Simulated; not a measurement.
# Magnetic state of EuCuP from several starts

A self-consistent run ends on one state, which hangs on the start. Several orders of EuCuP are therefore started and their energies compared.

Program: an electronic-structure code. Level of theory: PBEsol with U = 6 eV on Eu f; plane-wave spin-polarised DFT, collinear, default PAW files, self-consistent single point. Results are calculated unless marked as measured.

### Step 1. The starting structure

The structure is hexagonal, space group P6_3/mmc (No. 194). The conventional cell has a = 4.039 Å, b = 4.039 Å, c = 8.289 Å, α = 90.00°, β = 90.00°, γ = 120.00°. Nearest to Eu lie 6 Cu at 3.12 Å and 6 P at 3.12 Å. Nearest to Cu lie 3 P at 2.33 Å and 6 Eu at 3.12 Å. Nearest to P lie 3 Cu at 2.33 Å and 6 Eu at 3.12 Å. Farther neighbours are not listed.

### Step 2. Order 1, typed as ferro ++

The density is converged from the given moments; the state reached depends on that start.

All moments start parallel, the simplest order.

Input file input.yaml:

```yaml
crystal:
  lattice:
    - [4.0393754261, 0.0, 0.0]
    - [-2.0196877131, 3.4982017344, 0.0]
    - [0.0, 0.0, 8.28939214]
  atoms:
    - { symbol: Eu, position: [0.0, 0.0, 0.0], spin: 7.0 }
    - { symbol: Eu, position: [0.0, 0.0, 0.5], spin: 7.0 }
    - { symbol: Cu, position: [0.66666667, 0.33333333, 0.25] }
    - { symbol: Cu, position: [0.33333333, 0.66666667, 0.75] }
    - { symbol: P, position: [0.66666667, 0.33333333, 0.75] }
    - { symbol: P, position: [0.33333333, 0.66666667, 0.25] }
magnetization:
  spin_polarized: true
kpoints:
  mp_grid: { grid: [10, 10, 4] }
hamiltonian:
  xc: pbesol
  hubbard:
    sites: [{ species: Eu, l: f, u_eff: 6.0 }]
    projectors: ortho-atomic
scf:
  occupations: { method: fermi_dirac, width: 0.05 }
  lower_state_search: "off"
checkpoint:
  write: ground.run
  compress: false
  write_wavefunctions: false
  write_every: 100000
output:
  write_density: true
  write_potential: true
  elf: true
  volumetric_format: npy
```

Started as:

```sh
$ dft run input.yaml --threads 4 --pin off --max-ram 8192MiB --backend cpu --events-out ev --progress --plain --runs-dir out
```

Numbers of over 12 decimals in the logs are rounded to 6 here.

Log:

```text
Engine: dft, x86_64-unknown-linux-gnu
Pseudopotentials: kind: paw
Pseudopotential: Eu, paw, valence charge 17, recommended cutoff 420 eV (normal), Eu.paw
Pseudopotential: Cu, paw, valence charge 19, recommended cutoff 420 eV (normal), Cu.paw
Pseudopotential: P, paw, valence charge 5, recommended cutoff 420 eV (normal), P.paw
Functional definition: PBEsol
  exchange = pbesol_x
  correlation = pbesol_c
Crystal: 6 atoms, lattice volume = 117.134 Å³
Basis set: ecut = 420 eV, 2307 PW (Γ)
Bands: 58, of which v1, the nominal top of the filled ones, is band 41 counted from 1 (40 counted from 0)
Symmetry: 24 space group operations
Space group: P63/mmc (ITA 194), of the structure as read, at distance tolerance 4.9e-5 Å
Magnetic group: BNS 194.263 (UNI 1493), of the structure as read, at distance tolerance 4.9e-5 Å
k-points: 42 of 400
Non-local potential: Eu, projectors of the file, l = 0: 3, l = 1: 2, l = 2: 2, l = 3: 3
Non-local potential: Cu, projectors of the file, l = 0: 3, l = 1: 2, l = 2: 3, l = 3: 1
Non-local potential: P, projectors of the file, l = 0: 2, l = 1: 2, l = 2: 2
PAW form: soft (Blöchl's): semilocal exchange-correlation on the pseudo side does not see the compensation charge
PAW frozen core: Eu, regenerated for the run's functional, and the local potential with it (the file was generated under x = pbe(κ = 0.804, μ = 0.219515), c = pbe(β = 0.066725))
PAW frozen core: Cu, regenerated for the run's functional, and the local potential with it (the file was generated under x = pbe(κ = 0.804, μ = 0.219515), c = pbe(β = 0.066725))
PAW frozen core: P, regenerated for the run's functional, and the local potential with it (the file was generated under x = pbe(κ = 0.804, μ = 0.219515), c = pbe(β = 0.066725))
PAW one-centre angular grid: Eu, 590 points (default); XC on 64 Gauss nodes
PAW one-centre angular grid: Cu, 590 points (default); XC on 64 Gauss nodes
PAW one-centre angular grid: P, 110 points (default); XC on 64 Gauss nodes
Initial density: superposition of atomic densities (chi_scale 0.1, normalization cell)
Starting moments: Σ|m| = 14 μB on 2 of 6 sites
Initial wavefunctions: pseudopotential atomic-orbital guess
Functional: x = pbesol(κ = 0.804, μ = 0.123457), c = pbesol(β = 0.046)
SCF iter   1: F=—  HF=-31994.287734 eV  |F-HF|=—  |Δ(HF+E_count)|=         —  Δρ=3.17e-1 (↑3.17e-1 ↓2.45e-1)  dr2=9.57e1  dr2_m=5.93e1  M=14.909 μB ∫|m|=15.912 μB  β_m=1.00  ethr=3.10e-3  ⟨swp⟩=6.9  Hψ=18350  notcnv=0  defer=4
preconditioner: auto → Kerker (q_TF=auto, 2.571 Å⁻¹)  [metal: Δε(μ)=0.006 eV  Ē_g=10.218 eV  σ=0.050 eV  W_gap=0.03  n_scr=36 (ndim 8)  ℏωp=27.0 eV  f_vac=0.000  D(μ)=3.97/eV (n_scr^D=36)]
spin=Collinear: Kerker preconditioning applied to the charge; magnetization (m = ρ↑ − ρ↓) channel mixes plain (no charge-response kernel on spin).
SCF iter   2: F=—  HF=-31977.319982 eV  |F-HF|=—  |Δ(HF+E_count)|=    1.70e1  Δρ=9.38e-2 (↑9.38e-2 ↓6.13e-2)  dr2=1.19e1  dr2_m=1.26e0  M=14.006 μB ∫|m|=14.535 μB  β_m=1.00  ethr=3.10e-3  ⟨swp⟩=4.1  Hψ=14136  notcnv=0  defer=496
SCF iter   3: F=—  HF=-31981.888611 eV  |F-HF|=—  |Δ(HF+E_count)|=    4.57e0  Δρ=2.55e-2 (↑2.55e-2 ↓1.33e-2)  dr2=1.25e0  dr2_m=9.85e-2  M=14.038 μB ∫|m|=14.490 μB  β_m=1.00  ethr=3.10e-3  ⟨swp⟩=3.3  Hψ=11041  notcnv=0  defer=519
SCF iter   4: F=—  HF=-31986.006463 eV  |F-HF|=—  |Δ(HF+E_count)|=    4.12e0  Δρ=2.75e-2 (↑2.75e-2 ↓2.55e-2)  dr2=2.19e0  dr2_m=2.41e-2  M=14.095 μB ∫|m|=14.500 μB  β_m=1.00  ethr=1.52e-3  ⟨swp⟩=3.6  Hψ=10917  notcnv=0  defer=525
SCF iter   5: F=—  HF=-31988.862276 eV  |F-HF|=—  |Δ(HF+E_count)|=    2.86e0  Δρ=6.40e-3 (↑6.40e-3 ↓5.27e-3)  dr2=1.36e-1  dr2_m=1.88e-3  M=14.048 μB ∫|m|=14.456 μB  β_m=0.30  ethr=1.52e-3  ⟨swp⟩=2.6  Hψ=8169  notcnv=0  defer=522
Mixer restart at iter 5: flushing history
spin-set hold released at iteration 5 (site moments contracting): the magnetisation degrees of freedom join the quasi-Newton model from the next iteration; the mixer history was flushed
SCF iter   6: F=—  HF=-31990.120880 eV  |F-HF|=—  |Δ(HF+E_count)|=    1.26e0  Δρ=4.60e-3 (↑4.60e-3 ↓4.54e-3)  dr2=9.49e-2  dr2_m=2.50e-3  M=14.050 μB ∫|m|=14.450 μB  β_m=0.65  ethr=1.65e-4  ⟨swp⟩=2.2  Hψ=8893  notcnv=0  defer=522
SCF iter   7: F=—  HF=-31991.285160 eV  |F-HF|=—  |Δ(HF+E_count)|=    1.16e0  Δρ=9.31e-3 (↑9.31e-3 ↓6.02e-3)  dr2=1.54e-1  dr2_m=1.53e-2  M=14.039 μB ∫|m|=14.395 μB  β_m=0.53  ethr=1.16e-4  ⟨swp⟩=3.8  Hψ=9023  notcnv=0  defer=522
SCF iter   8: F=—  HF=-31991.255365 eV  |F-HF|=—  |Δ(HF+E_count)|=   2.98e-2  Δρ=2.74e-3 (↑2.74e-3 ↓1.76e-3)  dr2=8.70e-3  dr2_m=3.69e-3  M=14.054 μB ∫|m|=14.424 μB  β_m=0.66  ethr=1.16e-4  ⟨swp⟩=2.5  Hψ=8704  notcnv=0  defer=519
SCF iter   9: F=—  HF=-31991.257833 eV  |F-HF|=—  |Δ(HF+E_count)|=   2.47e-3  Δρ=1.54e-3 (↑1.54e-3 ↓1.50e-3)  dr2=9.74e-3  dr2_m=3.57e-5  M=14.054 μB ∫|m|=14.428 μB  β_m=0.59  ethr=1.06e-5  ⟨swp⟩=2.5  Hψ=9280  notcnv=0  defer=505
SCF iter  10: F=—  HF=-31991.256128 eV  |F-HF|=—  |Δ(HF+E_count)|=   1.70e-3  Δρ=7.24e-4 (↑7.24e-4 ↓6.03e-4)  dr2=1.55e-3  dr2_m=2.27e-5  M=14.059 μB ∫|m|=14.433 μB  β_m=0.74  ethr=1.06e-5  ⟨swp⟩=2.3  Hψ=7565  notcnv=0  defer=505
SCF iter  11: F=—  HF=-31991.256076 eV  |F-HF|=—  |Δ(HF+E_count)|=   5.15e-5  Δρ=3.86e-4 (↑3.86e-4 ↓3.15e-4)  dr2=4.53e-4  dr2_m=9.39e-6  M=14.061 μB ∫|m|=14.438 μB  β_m=0.87  ethr=1.89e-6  ⟨swp⟩=1.6  Hψ=5900  notcnv=0  defer=505
SCF iter  12: F=—  HF=-31991.256019 eV  |F-HF|=—  |Δ(HF+E_count)|=   5.72e-5  Δρ=1.07e-4 (↑9.41e-5 ↓1.07e-4)  dr2=5.86e-5  dr2_m=1.33e-7  M=14.061 μB ∫|m|=14.439 μB  β_m=0.93  ethr=5.52e-7  ⟨swp⟩=2.0  Hψ=6061  notcnv=0  defer=505
SCF iter  13: F=—  HF=-31991.256012 eV  |F-HF|=—  |Δ(HF+E_count)|=   7.07e-6  Δρ=3.05e-5 (↑2.90e-5 ↓3.05e-5)  dr2=5.21e-6  dr2_m=4.03e-8  M=14.062 μB ∫|m|=14.440 μB  β_m=0.88  ethr=7.15e-8  ⟨swp⟩=2.2  Hψ=6495  notcnv=0  defer=505
SCF iter  14: F=—  HF=-31991.256011 eV  |F-HF|=—  |Δ(HF+E_count)|=   1.39e-6  Δρ=1.12e-5 (↑1.12e-5 ↓1.12e-5)  dr2=5.06e-7  dr2_m=8.64e-9  M=14.062 μB ∫|m|=14.441 μB  β_m=0.94  ethr=6.35e-9  ⟨swp⟩=2.0  Hψ=6629  notcnv=0  defer=505
SCF iter  15: F=-31991.256011 eV  HF=-31991.256011 eV  |F-HF|=1.52e-8  |Δ(HF+E_count)|=   1.88e-8  Δρ=3.90e-6 (↑3.90e-6 ↓3.24e-6)  dr2=5.51e-8  dr2_m=5.45e-10  M=14.062 μB ∫|m|=14.441 μB  ethr=1.22e-10  ⟨swp⟩=13.7  Hψ=25285  notcnv=0
SCF 1 converged in 15 iterations: F = -31991.256011 eV  dr2 = 5.51e-8
  greatest PAW one-centre occupation: 1.000 electrons in one spin orbital (limit 2), on the Eu atom at site 1 (counted from 0), in its partial waves of l = 0
SCF converged after 15 iterations
Magnetization: 14.0618 μB (48.0309 up, 33.9691 down)
Absolute magnetization: 14.4416 μB (∫|ρ↑−ρ↓|, with the PAW one-centre terms)
Spin contamination: 0.0598 ħ² per cell (⟨S²⟩ above its minimum at these occupations)
Per-site moments (μB) at R_I (Å): [(6.889506, 1.286939), (6.889506, 1.286939), (-0.023248, 0.962005), (-0.023248, 0.962005), (-0.051806, 0.962005), (-0.051806, 0.962005)]
Free energy (F): -31991.256011 eV
Harris-Foulkes:  -31991.256011 eV  (|F-HF|=1.52e-8)
Internal energy: -31991.248226 eV  (E = F + TS)
E sigma→0 (E₀):  -31991.252118 eV
Entropy (-TS):   -0.007785 eV (-1.297 meV/atom)
Fermi energy:    12.368709 eV
--- Per-component energies (eV) ---
  E_band       = -811.706384
  E_kinetic    = 1448.262292
  E_local      = -14313.989967  (includes V_loc(G=0)·N_el)
  E_nonlocal   = 1812.372538
  E_hartree    = 6205.721941
  E_xc         = -654.160342
  E_vxc        = -759.957788  (∫ρ·V_xc dr)
  E_hubbard    = 0.491151  (on-site DFT+U / exact-exchange correction)
  E_vhub       = -40.670781  (the Hubbard potential's part of the band-sum identity)
  E_paw        = -16941.041505  (= ΣΔE_a)
  E_vpaw       = -1369.150031  (= ΣTr[D̂ρ^β])
  E_aug_tail   = 0.000522  (compensation charges beyond the density's cutoff)
  E_ewald      = -9550.583115
  E_core_change = 1.678259  (= ΣΔE_core)
  E_smearing   = -0.007785  (= −TS)
  E_closure    = 0.000000  (closes the sum)
  Σ components = -31991.256011   (vs F -31991.256011, Δ=0.00e0)
--- Band table (eV; the first three rows and the last of 84) ---
  k-point 0 ↑: bands = [... 37 lower, 10.8353, 10.8353, 10.8448, 10.8456, 10.8789, 10.8789, 11.7084, 11.9190, ... 13 higher]
  k-point 1 ↑: bands = [... 37 lower, 10.8245, 10.8245, 10.8406, 10.8406, 10.8449, 10.8455, 11.2730, 12.0685, ... 13 higher]
  k-point 2 ↑: bands = [... 37 lower, 10.8307, 10.8307, 10.8307, 10.8452, 10.8452, 10.9221, 10.9221, 12.4320, ... 13 higher]
  k-point 41 ↓: bands = [... 37 lower, 16.3272, 17.1689, 17.1689, 17.6066, 17.6066, 18.3669, 18.3669, 19.1488, ... 13 higher]
Occupation matrices written to <dir>
```

Run time: 12 s. Hardware: 4 threads of Intel Xeon Platinum 8488C (Sapphire Rapids), shared host; peak memory 0.88 GiB; 41 s of CPU time.

Site moment by atom:

```csv
atom,site moment (μB)
Eu1,6.89
Eu2,6.89
Cu3,-0.02
Cu4,-0.02
P5,-0.05
P6,-0.05
```

The run ends ferromagnetic, with moments up to 6.89 μB.

Spin density in the ac plane at fractional y = 0.333, with atoms of Cu and P within 0.2 Å of it.

Values in units of 1e-2 e/Å³, 24 rows by 14 columns, each cell a mean:
```
 2.2  3.3  4.2  3.8  2.5  1.6  1.0  0.7  0.5  0.5  0.5  0.6  0.9  1.3
 1.5  2.2  2.7  2.4  1.7  1.1  0.6  0.3  0.1  0.0  0.1  0.2  0.6  0.9
 1.0  1.3  1.5  1.4  1.0  0.7  0.2 -0.2 -0.6 -0.8 -0.7 -0.3  0.1  0.5
 0.5  0.7  0.8  0.8  0.5  0.3 -0.3 -0.8 -1.5 -1.8 -1.6 -1.1 -0.4  0.1
 0.1  0.3  0.3  0.3  0.2 -0.1 -0.7 -1.2 -1.5 -1.4 -1.4 -1.4 -0.8 -0.3
-0.1  0.1  0.1  0.1  0.0 -0.3 -0.8 -1.1 -0.7 -0.2 -0.5 -1.1 -1.0 -0.5
 0.0  0.2  0.2  0.2  0.1 -0.2 -0.8 -1.2 -1.1 -0.8 -1.0 -1.2 -0.9 -0.4
 0.3  0.5  0.6  0.5  0.3  0.1 -0.5 -1.1 -1.7 -1.9 -1.8 -1.4 -0.6 -0.1
 0.7  1.0  1.2  1.1  0.8  0.5  0.0 -0.4 -1.0 -1.2 -1.1 -0.7 -0.1  0.3
 1.3  1.8  2.1  1.9  1.4  0.9  0.5  0.2 -0.1 -0.3 -0.2  0.0  0.4  0.7
 1.9  2.9  3.6  3.2  2.1  1.4  0.8  0.6  0.4  0.3  0.3  0.5  0.8  1.1
 2.4  3.7  4.7  4.3  2.7  1.7  1.1  0.8  0.7  0.6  0.7  0.8  1.0  1.4
 2.2  3.1  3.9  3.6  2.4  1.6  1.2  1.0  0.9  0.9  0.9  0.9  1.1  1.4
 1.5  1.9  2.2  2.0  1.6  1.3  1.1  1.0  0.9  0.9  0.9  1.0  1.0  1.2
 0.9  1.0  1.0  1.0  0.9  0.8  0.8  0.8  0.8  0.7  0.8  0.8  0.8  0.8
 0.4  0.4  0.4  0.4  0.4  0.4  0.5  0.4  0.2  0.1  0.2  0.4  0.5  0.4
 0.1  0.1  0.1  0.1  0.1  0.1  0.1 -0.2 -1.4 -2.9 -1.9 -0.5  0.1  0.1
-0.1 -0.1  0.0  0.0 -0.1 -0.1 -0.1 -0.5 -4.4 -9.9 -6.0 -1.4 -0.1 -0.1
 0.0  0.0  0.0  0.0  0.0  0.0  0.0 -0.3 -2.8 -6.0 -3.8 -0.9 -0.1  0.0
 0.2  0.2  0.3  0.2  0.2  0.2  0.3  0.2 -0.3 -0.7 -0.4  0.0  0.3  0.3
 0.7  0.7  0.7  0.7  0.7  0.7  0.7  0.7  0.6  0.6  0.6  0.7  0.7  0.7
 1.2  1.4  1.6  1.5  1.3  1.1  1.0  0.9  0.9  0.9  0.9  0.9  1.0  1.0
 1.9  2.6  3.2  2.9  2.0  1.5  1.2  1.0  0.9  0.9  0.9  1.0  1.1  1.3
 2.4  3.7  4.6  4.2  2.7  1.7  1.2  0.9  0.8  0.8  0.8  0.9  1.1  1.5
```
Columns run along a (4.0 Å), rows up along c (8.3 Å). Atoms in or near the plane, at fractional coordinates: Cu at (0.67, 0.25), P at (0.67, 0.75).

Valence density in the ac plane at fractional y = 0.333, with atoms of Cu and P within 0.2 Å of it. It is the smooth field of the valence electrons, not physical close to the nuclei.

Ten steps, logarithmic in the rise over the least value, from '0' (0 e/Å³) to '9' (53 e/Å³), each cell a mean:
```
00000000000000
00000000000000
00000000000000
00000001111100
00000011111110
00000011000111
00000011101111
00000011111110
00000000111000
00000000000000
00000000000000
00000000000000
00000000000000
00000000000000
00000000000000
00000001222100
00000012676410
00000014898520
00000013788510
00000001344210
00000000011000
00000000000000
00000000000000
00000000000000
```
Columns run along a (4.0 Å), rows up along c (8.3 Å). Atoms in or near the plane, at fractional coordinates: Cu at (0.67, 0.25), P at (0.67, 0.75).

ELF in the ac plane at fractional y = 0.333, with atoms of Cu and P within 0.2 Å of it. It is the smooth field of the valence electrons, not physical close to the nuclei.

Values, 24 rows by 14 columns, each cell a mean:
```
0.12 0.20 0.27 0.24 0.13 0.08 0.08 0.15 0.28 0.33 0.29 0.20 0.09 0.07
0.09 0.11 0.14 0.12 0.09 0.10 0.22 0.41 0.60 0.65 0.62 0.50 0.26 0.13
0.15 0.11 0.10 0.10 0.13 0.24 0.50 0.69 0.79 0.82 0.80 0.75 0.56 0.33
0.31 0.21 0.18 0.19 0.28 0.46 0.71 0.80 0.82 0.81 0.82 0.82 0.74 0.57
0.42 0.28 0.24 0.26 0.37 0.59 0.78 0.76 0.43 0.23 0.35 0.66 0.79 0.68
0.44 0.28 0.24 0.25 0.39 0.62 0.79 0.65 0.08 0.01 0.04 0.42 0.79 0.71
0.43 0.28 0.24 0.25 0.38 0.61 0.78 0.71 0.22 0.07 0.15 0.54 0.79 0.70
0.38 0.26 0.22 0.24 0.34 0.54 0.75 0.80 0.71 0.61 0.68 0.79 0.78 0.64
0.21 0.14 0.12 0.13 0.19 0.33 0.61 0.76 0.82 0.84 0.83 0.80 0.66 0.44
0.10 0.09 0.10 0.10 0.10 0.14 0.32 0.54 0.70 0.74 0.72 0.62 0.38 0.19
0.10 0.16 0.21 0.19 0.11 0.08 0.12 0.24 0.41 0.47 0.43 0.31 0.14 0.08
0.14 0.24 0.31 0.28 0.16 0.08 0.06 0.09 0.16 0.19 0.17 0.11 0.06 0.06
0.11 0.19 0.25 0.22 0.13 0.07 0.06 0.08 0.12 0.14 0.13 0.10 0.06 0.06
0.09 0.11 0.13 0.12 0.09 0.09 0.11 0.15 0.19 0.19 0.19 0.17 0.12 0.09
0.16 0.15 0.14 0.14 0.16 0.18 0.20 0.20 0.20 0.20 0.20 0.20 0.20 0.19
0.35 0.36 0.36 0.36 0.36 0.32 0.22 0.19 0.20 0.21 0.20 0.19 0.21 0.28
0.50 0.57 0.59 0.58 0.52 0.37 0.19 0.20 0.35 0.49 0.40 0.24 0.18 0.28
0.53 0.62 0.63 0.63 0.56 0.37 0.18 0.23 0.60 0.86 0.70 0.34 0.18 0.26
0.51 0.60 0.61 0.61 0.54 0.37 0.19 0.22 0.48 0.69 0.55 0.29 0.18 0.27
0.44 0.48 0.49 0.49 0.46 0.35 0.20 0.19 0.24 0.28 0.25 0.20 0.19 0.29
0.23 0.21 0.20 0.21 0.23 0.24 0.23 0.20 0.19 0.19 0.19 0.19 0.22 0.24
0.10 0.10 0.11 0.11 0.10 0.11 0.15 0.18 0.20 0.20 0.20 0.20 0.16 0.12
0.10 0.15 0.19 0.17 0.11 0.07 0.07 0.11 0.15 0.16 0.15 0.12 0.08 0.07
0.14 0.24 0.31 0.28 0.16 0.08 0.05 0.07 0.12 0.14 0.12 0.09 0.05 0.06
```
Columns run along a (4.0 Å), rows up along c (8.3 Å). Atoms in or near the plane, at fractional coordinates: Cu at (0.67, 0.25), P at (0.67, 0.75).

### Step 3. Run 2 (antiferro q=(0,1/2,0) +−+−)

Wavevectors q are in fractions of the reciprocal vectors of the first cell as typed.

Now an order with opposed moments, at the same cutoff and smearing.

The cell is doubled to 12 atoms to hold this order.

input.yaml, the sections that differ from step 2:

```yaml
crystal:
  lattice:
    - [4.0393754261, 0.0, 0.0]
    - [-4.0393754262, 6.9964034688, 0.0]
    - [0.0, 0.0, 8.28939214]
  atoms:
    - { symbol: Eu, position: [0.0, 0.0, 0.0], spin: 7.0 }
    - { symbol: Eu, position: [0.0, 0.5, 0.0], spin: -7.0 }
    - { symbol: Eu, position: [0.0, 0.0, 0.5], spin: 7.0 }
    - { symbol: Eu, position: [0.0, 0.5, 0.5], spin: -7.0 }
    - { symbol: Cu, position: [0.66666667, 0.166666665, 0.25] }
    - { symbol: Cu, position: [0.66666667, 0.666666665, 0.25] }
    - { symbol: Cu, position: [0.33333333, 0.333333335, 0.75] }
    - { symbol: Cu, position: [0.33333333, 0.833333335, 0.75] }
    - { symbol: P, position: [0.66666667, 0.166666665, 0.75] }
    - { symbol: P, position: [0.66666667, 0.666666665, 0.75] }
    - { symbol: P, position: [0.33333333, 0.333333335, 0.25] }
    - { symbol: P, position: [0.33333333, 0.833333335, 0.25] }
kpoints:
  mp_grid: { grid: [10, 5, 4] }
# magnetization, hamiltonian, scf, checkpoint: as in step 2
# output: removed
```

Log:

```text
[...]
Crystal: 12 atoms, lattice volume = 234.267 Å³
Basis set: ecut = 420 eV, 4613 PW (Γ)
Bands: 116, of which v1, the nominal top of the filled ones, is band 82 counted from 1 (81 counted from 0)
Symmetry: 8 space group operations
[...]
k-points: 54 of 200
[...]
Starting moments: Σ|m| = 28 μB on 4 of 12 sites
Starting magnetic order: antiferromagnet; a translation exchanges its spin sublattices: spin-degenerate at every k-point
[...]
SCF iter   1: F=—  HF=-63988.674036 eV  |F-HF|=—  |Δ(HF+E_count)|=         —  Δρ=2.86e-1 (↑2.86e-1 ↓2.86e-1)  dr2=2.02e2  dr2_m=1.18e2  M=0.000 μB ∫|m|=30.476 μB  β_m=1.00  ethr=3.10e-3  ⟨swp⟩=6.1  Hψ=24412  notcnv=0  defer=88
[...]
SCF iter  16: F=-63982.468672 eV  HF=-63982.468672 eV  |F-HF|=6.94e-9  |Δ(HF+E_count)|=   7.67e-9  Δρ=1.42e-6 (↑1.42e-6 ↓1.42e-6)  dr2=1.37e-8  dr2_m=4.46e-10  M=0.000 μB ∫|m|=28.432 μB  ethr=6.10e-11  ⟨swp⟩=18.3  Hψ=36606  notcnv=0
SCF 1 converged in 16 iterations: F = -63982.468672 eV  dr2 = 1.37e-8
[...]
SCF converged after 16 iterations
Magnetization: 0.0000 μB (82.0000 up, 82.0000 down)
Absolute magnetization: 28.4622 μB (∫|ρ↑−ρ↓|, with the PAW one-centre terms)
[...]
Per-site moments (μB) at R_I (Å): [(6.882559, 1.286939), (-6.882559, 1.286939), (6.882559, 1.286939), (-6.882559, 1.286939), (0.00345535, 0.962005), (-0.00345535, 0.962005), (-0.00345535, 0.962005), (0.00345535, 0.962005), (-0.014944, 0.962005), (0.014944, 0.962005), (0.014944, 0.962005), (-0.014944, 0.962005)]
Free energy (F): -63982.468672 eV
[...]
Internal energy: -63982.452023 eV  (E = F + TS)
E sigma→0 (E₀):  -63982.460347 eV
Entropy (-TS):   -0.016649 eV (-1.387 meV/atom)
Fermi energy:    12.445615 eV
[...]
Occupation matrices written to <dir>
```

Run time: 31 s. Hardware: 4 threads; peak memory 2.6 GiB; 2 min of CPU time.

Site moment by atom:

```csv
atom,site moment (μB)
Eu1,6.88
Eu2,-6.88
Eu3,6.88
Eu4,-6.88
Cu5,0.00
Cu6,0.00
Cu7,0.00
Cu8,0.00
P9,-0.01
P10,0.01
P11,0.01
P12,-0.01
```

The run ends antiferromagnetic, with moments up to 6.88 μB, 3.61 meV an atom above the first run in free energy.

(Continued in part 2 of 2.)

[Logs and program files are shortened in this print: banners, set-up blocks, solver, clock and traceback lines can be left out without a mark of their own.]

[Logs are printed without paths, hosts, clocks, repeated set-up lines and the standing remarks that a program may print on its own settings, such as how far it seeks lower states.]

[Hosts, paths, dates, database ids (printed as entryN), source tags and the programs' standing remarks are cut or masked in the printed files.]

[Where a cell is said to come from a database of computed structures, the database is the Materials Project.]
